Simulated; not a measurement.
# Angle-resolved view of trilayer T-PbI2

Wanted: the bands by layer, the work function or ionisation potential, and valence spectra of trilayer T-PbI2.

Method: DFT, PBEsol, plane-wave PAW, default files, scalar-relativistic, in the first sound run; inputs show where later runs differ.

### 1. Starting point

It takes space group P-3m1 (No. 164, trigonal). The conventional cell has a = 4.555 Å, b = 4.555 Å, c = 6.977 Å, α = 90.00°, β = 90.00°, γ = 120.00°. Nearest to Pb lie 6 I at 3.21 Å. Nearest to I lie 3 Pb at 3.21 Å. Farther neighbours and most contacts between anions are not listed.

Coordinates:

```cif
data_structure
_symmetry_space_group_name_H-M 'P 1'
_symmetry_Int_Tables_number 1
_cell_length_a 4.5550
_cell_length_b 4.5550
_cell_length_c 6.9770
_cell_angle_alpha 90.000
_cell_angle_beta 90.000
_cell_angle_gamma 120.000
_cell_volume 125.36
loop_
_atom_site_label
_atom_site_type_symbol
_atom_site_fract_x
_atom_site_fract_y
_atom_site_fract_z
_atom_site_occupancy
Pb1 Pb 0.00000 0.00000 0.00000 1
I2 I 0.66667 0.33333 0.73500 1
I3 I 0.33333 0.66667 0.26500 1
```

### 2. The crystal that the slab is cut from

The crystal itself, as given and without relaxation, is the reference for what the surface changes.

The input, input.yaml:

```yaml
crystal:
  lattice:
    - [4.555, 0.0, 0.0]
    - [-2.2775, 3.9447457142, 0.0]
    - [0.0, 0.0, 6.977]
  atoms:
    - { symbol: Pb, position: [0.0, 0.0, 0.0] }
    - { symbol: I, position: [0.6666666667, 0.3333333333, 0.735] }
    - { symbol: I, position: [0.3333333333, 0.6666666667, 0.265] }
kpoints:
  mp_grid: { grid: [6, 6, 4] }
scf:
  occupations: { method: fermi_dirac, width: 0.02 }
  n_extra_bands: 4
hamiltonian:
  xc: pbesol
  pseudopotentials: { kind: paw }
output:
  forces: true
  stress: true
```

On the command line:

```sh
$ dft run input.yaml --threads 4 --pin off --max-ram 12288MiB --backend cpu --events-out ev --progress --plain --runs-dir out
```

Numbers of over 12 decimals in the logs are rounded to 6 here.

The program printed:

```text
scf.n_extra_bands = 4 over 24 filled bands (N_el = 48.0): the run solves 28 bands
Engine: dft, aarch64-unknown-linux-gnu
Pseudopotentials: kind: paw
Pseudopotential: Pb, paw, valence charge 14, recommended cutoff 420 eV (normal), Pb.paw
Pseudopotential: I, paw, valence charge 17, recommended cutoff 420 eV (normal), I.paw
Functional definition: PBEsol
  exchange = pbesol_x
  correlation = pbesol_c
Crystal: 3 atoms, lattice volume = 125.365 Å³
Basis set: ecut = 420 eV, 2453 PW (Γ), exchange–correlation on 64×64×96 points (8 copies of the dense FFT grid, shifted against one another)
Bands: 28, of which v1, the nominal top of the filled ones, is band 24 counted from 1 (23 counted from 0)
Symmetry: 12 space group operations
Space group: P-3m1 (ITA 164), of the structure as read, at distance tolerance 5.0e-5 Å
k-points: 24 of 144
Non-local potential: Pb, projectors of the file, l = 0: 2, l = 1: 2, l = 2: 2, l = 3: 2
Non-local potential: I, projectors of the file, l = 0: 2, l = 1: 2, l = 2: 2, l = 3: 2
PAW form: soft (Blöchl's): semilocal exchange-correlation on the pseudo side does not see the compensation charge
PAW frozen core: Pb, regenerated for the run's functional, and the local potential with it (the file was generated under x = pbe(κ = 0.804, μ = 0.219515), c = pbe(β = 0.066725))
PAW frozen core: I, regenerated for the run's functional, and the local potential with it (the file was generated under x = pbe(κ = 0.804, μ = 0.219515), c = pbe(β = 0.066725))
PAW one-centre angular grid: Pb, 590 points (default); XC on 64 Gauss nodes
PAW one-centre angular grid: I, 590 points (default); XC on 64 Gauss nodes
Initial density: superposition of atomic densities (neutral atoms: chi_scale 0, normalization atom), corrected by the library's trained network
Initial wavefunctions: pseudopotential atomic-orbital guess
Functional: x = pbesol(κ = 0.804, μ = 0.123457), c = pbesol(β = 0.046)
SCF iter   1: F=—  HF=-26621.361746 eV  |F-HF|=—  |Δ(HF+E_count)|=         —  Δρ=1.85e-3  dr2=8.12e-3  ethr=1.77e-3  ⟨swp⟩=8.4  Hψ=3325  notcnv=0
preconditioner: auto → Resta (q_TF=auto, 2.325 Å⁻¹)  ε∞=2.9  [insulator: Δε(μ)=2.094 eV  Ē_g=12.744 eV  σ=0.020 eV  W_gap=1.00  n_scr=22 (ndim 8)  ℏωp=17.5 eV  f_vac=0.121  D(μ)=0.00/eV (n_scr^D=0)  ε∞_Penn≈2.9]
SCF iter   2: F=—  HF=-26621.357669 eV  |F-HF|=—  |Δ(HF+E_count)|=   4.08e-3  Δρ=1.11e-3  dr2=1.47e-3  ethr=1.69e-5  ⟨swp⟩=3.0  Hψ=1350  notcnv=0
SCF iter   3: F=—  HF=-26621.357765 eV  |F-HF|=—  |Δ(HF+E_count)|=   9.58e-5  Δρ=2.84e-4  dr2=8.48e-5  ethr=3.06e-6  ⟨swp⟩=2.9  Hψ=1327  notcnv=0
SCF iter   4: F=—  HF=-26621.357776 eV  |F-HF|=—  |Δ(HF+E_count)|=   1.09e-5  Δρ=1.23e-4  dr2=2.19e-5  ethr=1.77e-7  ⟨swp⟩=2.0  Hψ=1243  notcnv=0
SCF iter   5: F=—  HF=-26621.357801 eV  |F-HF|=—  |Δ(HF+E_count)|=   2.47e-5  Δρ=1.79e-5  dr2=6.91e-7  ethr=4.57e-8  ⟨swp⟩=2.0  Hψ=866  notcnv=0
SCF iter   6: F=-26621.357802 eV  HF=-26621.357802 eV  |F-HF|=8.38e-8  |Δ(HF+E_count)|=   1.27e-6  Δρ=5.48e-6  dr2=5.85e-8  ethr=2.08e-10  ⟨swp⟩=5.4  Hψ=2585  notcnv=0
SCF 1 converged in 6 iterations: F = -26621.357802 eV  dr2 = 5.85e-8
  greatest PAW one-centre occupation: 0.999 electrons in one spin orbital (limit 2), on the I atom at site 2 (counted from 0), in its partial waves of l = 2
SCF converged after 6 iterations
Free energy (F): -26621.357802 eV
Harris-Foulkes:  -26621.357802 eV  (|F-HF|=8.38e-8)
Internal energy: -26621.357802 eV  (E = F + TS)
E sigma→0 (E₀):  -26621.357802 eV
Fermi energy:    6.090323 eV
--- Per-component energies (eV) ---
  E_band       = -875.882872
  E_kinetic    = 664.749919
  E_local      = -5499.344570  (includes V_loc(G=0)·N_el)
  E_nonlocal   = 173.942027
  E_hartree    = 2668.762900
  E_xc         = -473.179547
  E_vxc        = -389.066221  (∫ρ·V_xc dr)
  E_paw        = -19725.489620  (= ΣΔE_a)
  E_vpaw       = -1163.702449  (= ΣTr[D̂ρ^β])
  E_aug_tail   = 0.000071  (compensation charges beyond the density's cutoff)
  E_ewald      = -4431.685384
  E_core_change = 0.886401  (= ΣΔE_core)
  E_smearing   = -0.000000  (= −TS)
  E_closure    = 0.000000  (closes the sum)
  Σ components = -26621.357802   (vs F -26621.357802, Δ=0.00e0)
--- Forces (eV/Å), atoms counted from 1 ---
  atom   1  Pb    -0.00000000     0.00000000     0.00000000
  atom   2  I      0.00000000    -0.00000000    -0.00937274
  atom   3  I      0.00000000     0.00000000     0.00937274
  max |Σ_I F_I| component: 9.25e-18 eV/Å
--- Stress (GPa, compression-positive) ---
        0.009082       0.000000      -0.000000
        0.000000       0.009082       0.000000
        0.000000       0.000000       0.148020
  P = ⅓ Tr σ = 0.0554 GPa (0.554 kbar)
```

Run time: 1.3 s. Hardware: 4 threads of Arm Neoverse V1, shared host; peak memory 0.45 GiB.

Reading the cycles: dr2 is the Hartree energy of the density residual (eV), the measure of convergence; HF is the Harris–Foulkes estimate of the energy, which meets the free energy F at convergence.

This step gave:

| Quantity | Value |
| --- | --- |
| free energy | -26621.3578 eV |
| Fermi energy | 6.090 eV |
| gap by band count | 2.117 eV |
| symmetry operations | 12 |
| pressure | 0.05539 GPa |

The run ends at a pressure of 0.06 GPa, with forces up to 0.0094 eV/Å.

### 3. Relaxing the atoms

System of this step: PbI2. The cell holds 9 atoms: 6 I and 3 Pb. Its edges and angles: a = 4.555 Å, b = 4.555 Å, c = 32.652 Å, α = 90.0°, β = 90.0°, γ = 120.0°. It derives from PbI2. How the cell was made: sheets cut from a layered crystal; 3 sheets. Regions: L1, 1 atom (1 I); L2, 1 atom (1 Pb); L3, 1 atom (1 I); mid, 1 atom (1 Pb); rest, 5 atoms (4 I and 1 Pb). Vacuum lies along c.

Levels and vacuum steps follow bond lengths, so the atoms are relaxed first. A dispersion term is on, which sets the spacing of the sheets.

The input, input.yaml:

```yaml
crystal:
  lattice:
    - [4.555, 0.0, 0.0]
    - [-2.2775, 3.944745714, 0.0]
    - [0.0, 0.0, 32.65181]
  atoms:
    - { symbol: I, position: [0.333333333, 0.666666667, 0.770303698] }
    - { symbol: Pb, position: [0.0, 0.0, 0.713678813] }
    - { symbol: I, position: [0.666666667, 0.333333333, 0.657053927] }
    - { symbol: I, position: [0.333333333, 0.666666667, 0.556624885] }
    - { symbol: Pb, position: [0.0, 0.0, 0.5] }
    - { symbol: I, position: [0.666666667, 0.333333333, 0.443375115] }
    - { symbol: I, position: [0.333333333, 0.666666667, 0.342946073] }
    - { symbol: Pb, position: [0.0, 0.0, 0.286321187] }
    - { symbol: I, position: [0.666666667, 0.333333333, 0.229696302] }
kpoints:
  mp_grid: { grid: [6, 6, 1] }
scf:
  occupations: { method: fermi_dirac, width: 0.02 }
  n_extra_bands: 9
hamiltonian:
  xc: pbesol
  pseudopotentials: { kind: paw }
  dispersion: d3bj
output:
  forces: true
  write_potential: true
  volumetric_format: []
relax:
  f_tol: 0.03
  max_steps: 45
```

The program printed:

```text
[...]
Crystal: 9 atoms, lattice volume = 586.698 Å³
Basis set: ecut = 420 eV, 11515 PW (Γ), exchange–correlation on 64×64×450 points (8 copies of the dense FFT grid, shifted against one another)
Bands: 81, of which v1, the nominal top of the filled ones, is band 72 counted from 1 (71 counted from 0)
Symmetry: 12 space group operations
[...]
k-points: 7 of 36
[...]
SCF iter   1: F=—  HF=-79866.423546 eV  |F-HF|=—  |Δ(HF+E_count)|=         —  Δρ=1.63e-3  dr2=4.75e-2  ethr=1.77e-3  ⟨swp⟩=9.7  Hψ=2661  notcnv=0
[...]
SCF iter   6: F=-79866.414734 eV  HF=-79866.414732 eV  |F-HF|=1.81e-6  |Δ(HF+E_count)|=   2.89e-5  Δρ=1.53e-5  dr2=1.43e-6  ethr=1.56e-8  ⟨swp⟩=11.7  Hψ=5263  notcnv=0
SCF 1 converged in 6 iterations: F = -79866.414734 eV  dr2 = 1.43e-6
[...]
relax step   1: F+E_penalty+E_count = -79866.41473369 eV  Δ(F+E_penalty+E_count) = +0.000e0 eV  max|allowed force component| = 4.887e-2 eV/Å  Δτ_max = 0.0000 Å  (6 SCF iters, dr2 threshold 2.25e-5 eV, accepted)
[...]
iter 1 solved again at ethr=3.23e-5 eV; its pass at ethr=3.10e-3 eV (dr2=4.65e-2 eV) is discarded
[...]
SCF iter   8: F=-79866.452426 eV  HF=-79866.452426 eV  |F-HF|=3.03e-9  |Δ(HF+E_count)|=   1.39e-7  Δρ=1.50e-6  dr2=1.52e-8  ethr=6.94e-11  ⟨swp⟩=10.0  Hψ=4002  notcnv=0
SCF 2 converged in 8 iterations: F = -79866.452426 eV  dr2 = 1.52e-8
relax step   2: F+E_penalty+E_count = -79866.45242614 eV  Δ(F+E_penalty+E_count) = -3.769e-2 eV  max|allowed force component| = 5.009e-2 eV/Å  Δτ_max = 0.1931 Å  (8 SCF iters, accepted)
SCF iter   1: F=—  HF=-79866.471210 eV  |F-HF|=—  |Δ(HF+E_count)|=         —  Δρ=3.48e-3  dr2=4.43e-2  ethr=2.85e-4  ⟨swp⟩=7.0  Hψ=1685  notcnv=0  defer=18
[...]
SCF iter   7: F=-79866.470189 eV  HF=-79866.470189 eV  |F-HF|=1.03e-7  |Δ(HF+E_count)|=   1.00e-6  Δρ=4.33e-6  dr2=9.31e-8  ethr=6.94e-11  ⟨swp⟩=8.6  Hψ=4439  notcnv=0
SCF 3 converged in 7 iterations: F = -79866.470189 eV  dr2 = 9.31e-8
[...]
relax step   3: F+E_penalty+E_count = -79866.47018885 eV  Δ(F+E_penalty+E_count) = -1.776e-2 eV  max|allowed force component| = 4.476e-3 eV/Å  Δτ_max = 0.1918 Å  (7 SCF iters, accepted)
SCF iter   1: F=—  HF=-79866.470424 eV  |F-HF|=—  |Δ(HF+E_count)|=         —  Δρ=6.28e-4  dr2=1.37e-3  ethr=9.78e-6  ⟨swp⟩=5.6  Hψ=1402  notcnv=0  defer=18
[...]
SCF iter   6: F=-79866.470506 eV  HF=-79866.470506 eV  |F-HF|=1.62e-8  |Δ(HF+E_count)|=   3.92e-7  Δρ=3.25e-6  dr2=5.76e-8  ethr=6.94e-11  ⟨swp⟩=8.1  Hψ=4219  notcnv=0
SCF 4 converged in 6 iterations: F = -79866.470506 eV  dr2 = 5.76e-8
relax step   4: F+E_penalty+E_count = -79866.47050582 eV  Δ(F+E_penalty+E_count) = -3.170e-4 eV  max|allowed force component| = 5.081e-3 eV/Å  Δτ_max = 0.0335 Å  (6 SCF iters, accepted)
NSCF: frozen V_eff on 7 k-points
the band table was solved once a step of the walk had ended and its energy, with any forces and stress, was formed, with the checks that follow a solve (2833 applications of the Hamiltonian). They found nothing against the state; the energy, forces and stress were not computed again (output.eigenvalues in the input reference)
WARN: The output density's exchange-correlation potential varies sharply where the density is thin. Do not read a vacuum level from v_tot or v_xc, or from such a field of the output density. On a cell that repeats whose density bears no net charge and no dipole along the vacuum's axis use v_es (v_loc + v_h of the components); under efield.dipole_correction with no amplitude use v_es + v_field, which holds any externa [...]
SCF converged after 6 iterations
Free energy (F): -79866.470506 eV
[...]
Internal energy: -79866.470506 eV  (E = F + TS)
E sigma→0 (E₀):  -79866.470506 eV
Fermi energy:    2.108636 eV
[...]
--- Forces (eV/Å), atoms counted from 1 ---
  atom   1  I      0.00000000     0.00000000    -0.00040469
  atom   2  Pb     0.00000000    -0.00000000     0.00025230
  atom   3  I      0.00000000    -0.00000000     0.00335750
  atom   4  I     -0.00000000     0.00000000    -0.00508066
  atom   5  Pb     0.00000000     0.00000000     0.00000000
  atom   6  I     -0.00000000    -0.00000000     0.00508066
  atom   7  I     -0.00000000     0.00000000    -0.00335750
  atom   8  Pb    -0.00000000     0.00000000    -0.00025230
  atom   9  I      0.00000000    -0.00000000     0.00040469
  max |Σ_I F_I| component: 5.20e-18 eV/Å
--- Band table (eV; the first three rows and the last of 7) ---
  k-point 0: bands = [... 68 lower, 0.2606, 0.2606, 0.7789, 1.0710, 3.1443, 3.2618, 3.3812, 4.1212, ... 5 higher]
  k-point 1: bands = [... 68 lower, 0.4420, 0.6755, 0.8158, 0.9567, 3.6427, 3.7983, 3.9571, 4.2493, ... 5 higher]
  k-point 2: bands = [... 68 lower, 0.3054, 0.3137, 0.6166, 0.8020, 3.8338, 4.0367, 4.2839, 4.6657, ... 5 higher]
  k-point 6: bands = [... 68 lower, 0.2979, 0.3115, 0.6861, 1.0087, 4.4862, 4.4862, 4.8839, 4.8839, ... 5 higher]
--- Relaxed structure (4 steps of the walk, 4 accepted, 0 SCFs on fresh bases) ---
  F+E_penalty+E_count = -79866.47050582 eV   max|allowed force component| = 5.081e-3 eV/Å
  atoms:
    - { symbol: I, position: [0.333333, 0.666667, 0.757490] }
    - { symbol: Pb, position: [0, 0, 0.701275] }
    - { symbol: I, position: [0.666667, 0.333333, 0.645321] }
    - { symbol: I, position: [0.333333, 0.666667, 0.555818] }
    - { symbol: Pb, position: [0, 0, 0.5] }
    - { symbol: I, position: [0.666667, 0.333333, 0.444182] }
    - { symbol: I, position: [0.333333, 0.666667, 0.354679] }
    - { symbol: Pb, position: [0, 0, 0.298725] }
    - { symbol: I, position: [0.666667, 0.333333, 0.242510] }
```

Wall time 20 s (4 threads); peak memory 1.4 GiB.

The steps of the relaxation:

```
step  energy less that of the first step (eV)  largest force component (eV/Å)
   1                                   0.0000                          0.0489
   2                                  -0.0377                          0.0501
   3                                  -0.0555                          0.0045
   4                                  -0.0558                          0.0051
```

Forces are held to the 12 operations that the run works with; a distortion that breaks them can't arise in this run.

The atoms that moved most (Å):

```
atom     dx     dy      dz  length
  I9  0.000  0.000   0.418   0.418
  I1  0.000  0.000  -0.418   0.418
 Pb8  0.000  0.000   0.405   0.405
 Pb2  0.000  0.000  -0.405   0.405
  I7  0.000  0.000   0.383   0.383
  I3  0.000  0.000  -0.383   0.383
  I6  0.000  0.000   0.026   0.026
  I4  0.000  0.000  -0.026   0.026
```

Final coordinates:

```cif
data_structure
_symmetry_space_group_name_H-M 'P 1'
_symmetry_Int_Tables_number 1
_cell_length_a 4.5550
_cell_length_b 4.5550
_cell_length_c 32.6518
_cell_angle_alpha 90.000
_cell_angle_beta 90.000
_cell_angle_gamma 120.000
_cell_volume 586.70
loop_
_atom_site_label
_atom_site_type_symbol
_atom_site_fract_x
_atom_site_fract_y
_atom_site_fract_z
_atom_site_occupancy
I1 I 0.33333 0.66667 0.75749 1
Pb2 Pb 0.00000 0.00000 0.70128 1
I3 I 0.66667 0.33333 0.64532 1
I4 I 0.33333 0.66667 0.55582 1
Pb5 Pb 0.00000 0.00000 0.50000 1
I6 I 0.66667 0.33333 0.44418 1
I7 I 0.33333 0.66667 0.35468 1
Pb8 Pb 0.00000 0.00000 0.29872 1
I9 I 0.66667 0.33333 0.24251 1
```

Numbers from this step:

```
free energy                                                         : -79866.4705 eV
Fermi energy                                                        : 2.109 eV
gap on the k-mesh                                                   : 2.073 eV
ionisation potential, upper face                                    : 6.091 eV
upper vacuum level less the lowest empty level (Kohn–Sham affinity) : 4.018 eV
ionisation potential, lower face                                    : 6.091 eV
```

The relaxation ends 6.2 meV an atom lower, with a largest force component of 0.0051 eV/Å.

[end of part 1 of 3]

[Logs are printed without paths, hosts, clocks, repeated set-up lines and the standing remarks that a program may print on its own settings, such as how far it seeks lower states.]

[Hosts, paths, dates, database ids (printed as entryN), source tags and the programs' standing remarks are cut or masked in the printed files.]

[Maps of the electrostatic potential energy from the program leave out the sawtooth potential of an applied field or a dipole correction, so their vacuum need not be flat; work functions include it.]
